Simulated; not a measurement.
# C_Mg in MgF2 (P4_2/mnm), charge +2, part 2 of 2

Aim: the structure, spin and electronic states of C_Mg in MgF2 (P4_2/mnm) with charge +2. The model is a cell of 72 host atoms with 1 Mg taken out and 1 C put in.

Plane-wave PAW DFT, PBEsol; relaxation and single points of a defect supercell at fixed charge in a uniform background.

So far: The starting structure; Relaxation, PBEsol.

### 2. Relaxation, PBEsol (continued)

Level of this step: plane-wave PAW DFT, PBEsol; relaxation of all atoms of a defect supercell at fixed charge in a uniform background; PAW set soft_1.

Relaxation path:

```tsv
step	energy less that of the first step (eV)	largest force component (eV/Å)
1	0.0000	1.3590
2	-1.2104	1.5288
3	-3.6834	2.2147
4	-5.8856	1.0222
5	-6.1771	0.2566
6	-6.2142	0.1348
7	-6.2263	0.4579
8	-6.2441	0.3551
9	-6.3116	0.6986
10	-6.3932	0.9288
11	-6.5331	0.8495
12	-7.2714	1.4667
13	-7.7656	1.6467
14	-8.2061	1.2974
15	-8.3212	0.2231
16	-8.3360	0.0552
17	-8.3384	0.0590
18	-8.3387	0.0182
```

The atoms that moved most (Å, from the sites as typed, ahead of the random displacement, the mean shift of all atoms taken out):

```tsv
atom	dx	dy	dz	length
F48	-0.330	0.330	0.807	0.932
F34	0.327	-0.276	-0.782	0.892
C68	-0.560	-0.098	-0.325	0.655
F15	-0.009	0.288	-0.149	0.324
F28	-0.100	-0.243	0.161	0.308
Mg7	-0.152	-0.152	-0.124	0.249
F54	-0.018	-0.183	0.134	0.227
Mg13	-0.114	-0.130	0.144	0.225
```

The largest force component ends at 0.0182 eV/Å, within the tolerance of 0.02 eV/Å. The energy fell by 8.34 eV, counted from the randomly displaced start.

Neighbours of C68 at the end:

```tsv
atom	distance (Å)
F34	1.301
F48	1.303
F15	1.345
F28	1.374
F54	2.659
F71	2.664
Mg62	2.996
F35	3.020
F9	3.053
```

Among the atoms that came to bonding distance: F15–C68 1.35 Å (from 1.99); F28–C68 1.37 Å (from 2.00); F34–C68 1.30 Å (from 2.00).

### 3. Single point

Defect states can disperse in a cell of this size, so the energy is taken again at a 2×2×2 shifted mesh, on the relaxed structure. This run also reports how far each state near the gap is spread.

The sampling is now a 2×2×2 shifted mesh.

qp2.point/input.yaml

```yaml
crystal:
  checkpoint: "../qp2.relax_smeared.run"
  host: checkpoint
total_charge: 2
basis:
  ecutwfc: 420
  xc_grid: 2
hamiltonian:
  xc: pbesol
  pseudopotentials: { kind: paw, paw: { folder: soft_1 }, xc_functional: pbe }
kpoints:
  mp_grid: { grid: [2, 2, 2], shift: [0.5, 0.5, 0.5] }
scf:
  occupations: { method: fermi_dirac, width: 0.01 }
  max_iter: 100
output:
  forces: true
  eigenvalues: true
  charged_corrections:
    epsilon: [2.03, 2.03, 2.06]
    static_epsilon: [5.73, 5.73, 4.84]
    defect_position: [0.5, 0.5, 0.666667]
  eigenstates: { localisation: true }
  populations: true
  band_densities: [{ bands: [v1, v1] }, { bands: [c1, c1] }]
  write_density: true
  write_potential: true
  volumetric_format: npy
  elf: true
checkpoint:
  read: "../qp2.relax_smeared.run"
  write: "../qp2.point.run"
  compress: false
  write_wavefunctions: false
  write_every: 100000
```

Launch:

```bash
> dft run input.yaml --threads 4 --pin off --max-ram 15073MiB --backend cpu --events-out ev --progress --plain --runs-dir out
```

Numbers of over 12 decimals in the logs are rounded to 6 here.

The program printed:

```text
[...]
crystal.checkpoint: the structure is that of <dir>, a `relax` run, at its step 18: its result, under pbesol at a charge of 2 e; 72 atoms read, 0 with a starting moment; crystal.structure_sha256 for this input is
[...]
Crystal: 72 atoms, lattice volume = 791.292 Å³
Basis set: ecut = 420 eV, 15483 PW (Γ), exchange–correlation on 128×128×128 points (8 copies of the dense FFT grid, shifted against one another)
Bands: 356, of which v1, the nominal top of the filled ones, is band 284 counted from 1 (283 counted from 0)
Symmetry: 1 space group operations
[...]
k-points: 4 of 8 (time reversal used)
[...]
Stability of the state it starts from, as read at its close in the unpolarized treatment: not read negative (Ritz values of 1 − χ₀K, real part plus size of imaginary part, from 1.1 to 1.3, by its mixing steps under no symmetry)
[...]
iter 1 solved again at ethr=4.19e-8 eV; its pass at ethr=3.10e-3 eV (dr2=2.38e-4 eV) is discarded
[...]
SCF iter   3: F=-82764.779204 eV  HF=-82764.779204 eV  |F-HF|=5.12e-9  |Δ(HF+E_count)|=   4.93e-7  Δρ=2.45e-6  dr2=2.08e-8  ethr=1.76e-11  ⟨swp⟩=11.0  Hψ=9455  notcnv=0
SCF 1 converged in 3 iterations: F = -82764.779204 eV  dr2 = 2.08e-8
[...]
SCF converged after 3 iterations
Free energy (F): -82764.779204 eV
[...]
Internal energy: -82764.779204 eV  (E = F + TS)
E sigma→0 (E₀):  -82764.779204 eV
Fermi energy:    5.980151 eV
[...]
--- Forces (eV/Å), atoms counted from 1 ---
  atom   1  Mg     0.00189920    -0.00064970     0.00329883
  atom   2  Mg    -0.00025622    -0.00110663     0.00058981
  [... 12 atoms left out ...]
  atom  15  F      0.00046710    -0.00093348    -0.00278715
  [... 12 atoms left out ...]
  atom  28  F     -0.00170728     0.00378554    -0.00576171
  [... 5 atoms left out ...]
  atom  34  F     -0.00272259     0.00103854    -0.00314752
  atom  35  F      0.00117260     0.00050678    -0.00108320
  [... 12 atoms left out ...]
  atom  48  F      0.00045188     0.00387551    -0.00375680
  [... 5 atoms left out ...]
  atom  54  F      0.00059918    -0.00128282     0.00006472
  [... 1 atom left out ...]
  atom  56  Mg     0.00104356     0.00108105    -0.00220019
  [... 5 atoms left out ...]
  atom  62  Mg     0.00082332    -0.00064742    -0.00453371
  [... 5 atoms left out ...]
  atom  68  C     -0.00179224    -0.00526576     0.01877879
  [... 2 atoms left out ...]
  atom  71  F      0.00188482    -0.00186975    -0.00147064
  [... 1 atom left out ...]
  max |Σ_I F_I| component: 3.24e-5 eV/Å
[...]
F Makov-Payne    = n/a  (the rows are of the electrons' constant alone; dft place-levels tells what screens the charge)
[...]
--- Band table (eV) ---
[...]
[... further k-points left out ...]
--- Löwdin populations: 72 sites ---
  site symbol       q [e]
     0     Mg      8.3416
     1     Mg      8.3387
  [... 12 atoms left out ...]
    14      F      7.2224
  [... 12 atoms left out ...]
    27      F      7.2523
  [... 5 atoms left out ...]
    33      F      7.1468
    34      F      7.7741
  [... 12 atoms left out ...]
    47      F      7.1456
  [... 5 atoms left out ...]
    53      F      7.7905
  [... 1 atom left out ...]
    55     Mg      8.3305
  [... 5 atoms left out ...]
    61     Mg      8.3278
  [... 5 atoms left out ...]
    67      C      2.8645
  [... 2 atoms left out ...]
    70      F      7.7909
  [... 1 atom left out ...]
  spilling = 0.004498 (of n_electrons = 568.000000)
--- Band densities, each state counted as filled ---
  window                                       electrons  max residual (eV)  cut levels
  bands: [v1, v1]                               2.000000             2.4e-9           0
  bands: [c1, c1]                               2.000000             3.0e-4           0
```

The job ended after 85 s (4 threads of Arm Neoverse V1, shared host; peak memory 4.8 GiB).

Under PBEsol at a 2×2×2 shifted mesh the largest force component on this structure is 0.02 eV/Å.

States next to the filling edge at the first k-point, on the run's own zero (eigenstates.tsv). The participation number counts the atoms that a state is spread over, of 72; bands count from 0.

```tsv
spin	band	energy (eV)	occupation	participation	largest share on	share
both	278	2.049	2.00	12.1	F71	0.16
both	279	2.137	2.00	16.7	F69	0.12
both	280	2.233	2.00	4.7	F54	0.41
both	281	2.399	2.00	4.4	F54	0.37
both	282	2.486	2.00	3.2	F71	0.50
both	283	2.735	2.00	1.7	F71	0.76
both	284	9.222	0.00	44.0	Mg62	0.06
both	285	10.237	0.00	27.0	F48	0.09
both	286	10.414	0.00	21.6	C68	0.15
both	287	10.458	0.00	26.7	C68	0.13
both	288	10.888	0.00	28.4	C68	0.13
```

Under PBEsol at the first k-point of a 2×2×2 shifted mesh, the highest filled state is spread over 2 of 72 atoms, and the lowest empty one, 6.49 eV above it, is spread over 44 of 72 atoms.

Valence electrons by atom (Löwdin), nearest atoms first, with the excess over far atoms of the same element, which can also hold differences between inequivalent host sites (the log counts sites from 0):

```tsv
atom	distance from the centre (Å)	electrons	excess
C68	0.65	2.864	-
F48	1.10	7.146	-0.627
F34	1.14	7.147	-0.626
F15	1.81	7.222	-0.551
F28	1.83	7.252	-0.521
F71	2.16	7.791	0.018
F54	2.19	7.790	0.017
Mg56	3.08	8.331	-0.009
```

Smooth density of the highest filled band in the ab plane at fractional z = 0.667, through the centre, with atoms of Mg and F and C within 0.45 Å of it.

Ten steps, logarithmic in the rise over the least value, from '0' (0.0 Å⁻³) to '9' (2.5 Å⁻³), each cell a mean:
```
00000000000000000000000000
00000000000000000000000000
00000000000000000000021100
00000000000000000000022210
00000000000000011110000100
00000000000000134530000000
00000000000000258840000000
00000000000000259974100000
00000000000000014995200000
00000000000000003664200000
00000000000000001332100000
00000000000000000000000000
00000000000000000000000000
00000000000000000000000000
00000000000000000000000000
00000000000000000000000000
00000000000000000000000000
00000000000000000000000000
00000000000000000000000000
00000000000000000000000000
00000000000000000000000000
00000000000000000000000000
00000000000000000000000000
00000000000000000000000000
```
Columns run along a (9.3 Å), rows up along b (9.3 Å). Atoms in or near the plane, at fractional coordinates: Mg at (0.00, 0.01), F at (0.35, 0.38), F at (0.16, 0.16), Mg at (0.00, 0.50), F at (0.35, 0.84), F at (0.16, 0.65), Mg at (0.50, 0.00), F at (0.85, 0.35), F at (0.65, 0.15), C at (0.44, 0.49), F at (0.86, 0.86), F at (0.66, 0.67).

Smooth density of the lowest empty band in the ab plane at fractional z = 0.667, through the centre, with atoms of Mg and F and C within 0.45 Å of it.

Values in units of 1e-2 Å⁻³, 13 rows by 16 columns, each cell a mean:
```
0.1 0.2 0.2 0.2 0.2 0.1 0.2 0.1 0.1 0.1 0.1 0.1 0.1 0.0 0.0 0.1
0.1 0.2 0.2 0.2 0.1 0.9 0.3 0.1 0.2 0.1 0.1 0.1 0.0 0.5 0.4 0.0
0.1 0.2 0.2 0.2 0.1 1.3 0.5 0.1 0.2 0.1 0.1 0.1 0.0 0.2 0.1 0.1
0.2 0.1 0.2 0.2 0.2 0.2 0.2 0.2 0.1 0.1 0.3 0.1 0.1 0.1 0.1 0.1
0.2 0.1 1.5 1.3 0.2 0.3 0.2 0.1 0.1 0.1 1.1 0.2 0.1 0.1 0.1 0.2
0.1 0.1 0.1 0.1 0.3 0.6 0.8 1.0 0.6 0.1 0.0 0.0 0.1 0.1 0.2 0.1
0.1 0.2 0.3 0.3 0.3 0.7 2.4 2.9 1.1 0.2 0.1 0.1 0.1 0.1 0.1 0.1
0.2 0.2 0.3 0.3 0.1 2.7 1.8 0.9 0.3 0.1 0.2 0.2 0.1 0.3 0.1 0.1
0.2 0.2 0.3 0.4 0.3 0.5 0.6 0.2 0.2 0.2 0.3 0.2 0.2 1.3 0.3 0.1
0.2 0.1 0.1 0.3 0.6 0.6 0.4 0.3 0.3 0.1 0.1 0.1 0.1 0.1 0.1 0.1
0.2 0.1 1.4 0.8 0.2 0.5 0.4 0.3 0.2 0.2 1.4 0.2 0.1 0.2 0.2 0.2
0.2 0.1 0.3 0.2 0.1 0.3 0.3 0.3 0.2 0.1 0.3 0.1 0.1 0.2 0.2 0.2
0.1 0.2 0.2 0.1 0.2 0.2 0.3 0.2 0.1 0.1 0.1 0.1 0.1 0.1 0.1 0.1
```
Columns run along a (9.3 Å), rows up along b (9.3 Å). Atoms in or near the plane, at fractional coordinates: Mg at (0.00, 0.01), F at (0.35, 0.38), F at (0.16, 0.16), Mg at (0.00, 0.50), F at (0.35, 0.84), F at (0.16, 0.65), Mg at (0.50, 0.00), F at (0.85, 0.35), F at (0.65, 0.15), C at (0.44, 0.49), F at (0.86, 0.86), F at (0.66, 0.67).

Valence density in the ab plane at fractional z = 0.667, through the centre, with atoms of Mg and F and C within 0.45 Å of it. It is the smooth field of the valence electrons, not physical close to the nuclei.

Ten steps, logarithmic in the rise over the least value, from '_' (0 e/Å³) to '@' (23 e/Å³), each cell a mean:
```
%%++..________________--##%%**..__________......--##
::..__________..::--::..::--::__________..--==--::::
____________..--**##++::..____________..--**##**--..
____________..==##%%**--..____________..--##%%##--..
____________..--**##++::______________..::==++==::__
______..........::--::..________::::::......::..____
____::--==--..________________::++**++::..__________
__..--**##**--..____________..--##%%##--..__________
__..==##%%**--..____......__..--**##**--..__________
....::==++==::____..::--::..__..--==--..__________..
##==....::..______..--==--::..__....____________::**
@@##..____________::--====::....________________==@@
%%++..________..::--====------::..__________....--%%
--..__________--++**++--::::----..______..------..--
____________..==##%%**--....::::..____..--**##++::..
____________..--**##++::______________..==##%%**--__
______________..----::..______________..--++**==::__
______..::..____________________..........::::::____
____::==++==::________________::====--..____________
__..==##%%**--..____________..==####**::____________
__..==##%%**--______________..==##%%**--____________
....::==++--..____________....::==++--..__________..
##==........__________..++**==........__________::**
@@##::________________--%%@@##::________________==@@
```
Columns run along a (9.3 Å), rows up along b (9.3 Å). Atoms in or near the plane, at fractional coordinates: Mg at (0.00, 0.01), F at (0.35, 0.38), F at (0.16, 0.16), Mg at (0.00, 0.50), F at (0.35, 0.84), F at (0.16, 0.65), Mg at (0.50, 0.00), F at (0.85, 0.35), F at (0.65, 0.15), C at (0.44, 0.49), F at (0.86, 0.86), F at (0.66, 0.67).

From the caveats of place-levels on the PBEsol run of this state at a 2×2×2 shifted mesh, each cut to its opening words:

- charge +2: it parts from the run at its places by a charge that spreads by about 3.1 Å along one vector (1.6 Å or more is wide), by its potential at epsilon [2.03, 2.03, [...]
- charge +2: its alignment with the host at atomic sites is doubtful: the mean over the far sites moves by +0.1396 eV from their farther parts to their nearer, more than [...]
- charge +2: the far atoms show a dipole or second moment of the defect's charge, for which the correction takes or leaves out 0.158 eV: further moments aren't read, and [...]
- charge +2: its displacements don't fall off away from the defect: farther atoms stand 0.063 Å off the host's places

### 4. What came out

| Quantity | Value |
| --- | --- |
| charge | +2 |
| total moment | none, the run has no spin polarisation |
| energy gained in the first finished relaxation of this state as set up | 8.34 eV, from the randomly displaced start |
| largest displacement from the ideal sites | 0.93 Å |
| neighbours of C68 | F 1.30, F 1.30, F 1.35, F 1.37, F 2.66, F 2.66 Å |
| move of C68 off its site | 0.65 Å |
| highest filled state at the first k-point | spread over 2 of 72 atoms |
| lowest empty state at the first k-point | 6.49 eV above it, spread over 44 of 72 atoms |

In words: At charge +2 the cell relaxes by 8.34 eV from its start (a figure that depends in part on that start) in its first finished relaxation; after the last one (PBEsol) atoms stand up to 0.93 Å from the ideal sites; at the first k-point the highest filled state is spread over 2 of 72 atoms and the lowest empty one lies 6.49 eV above it. place-levels (PBEsol) holds charge +2 at 0 μB (lowest) and 2 μB (3.67 eV over the lowest), and puts (+2/+1) at 2.79 eV above the valence top, with a gap of 6.89 eV. The energy fell by 8.339 eV from the randomly displaced start; against the sites as typed, F48 ends farthest off, by 0.93 Å, once the mean shift is taken out. C68 ends 0.65 Å from where it was put, so the defect's name tells the start alone. Against a neutral run at the same places, place-levels reads the difference in charge as wide (3.11 Å where it is widest against the cell, wide from 1.59 Å); the carrier so read can be that of either run. Fixed occupations did not converge here, and a width of 0.01 eV did. What this leaves open: PBEsol makes the gap too small and tends to spread out bound carriers.

[Logs are printed without paths, hosts, clocks, repeated set-up lines and the standing remarks that a program may print on its own settings, such as how far it seeks lower states.]

[Hosts, paths, dates, database ids (printed as entryN), source tags and the programs' standing remarks are cut or masked in the printed files.]

[A defect's name tells the site on which it was built; relaxed atoms can leave that site.]

[For some hosts the program warned that the k-mesh of the response run may be too coarse for force constants and the static dielectric constant; such warnings are not shown here.]
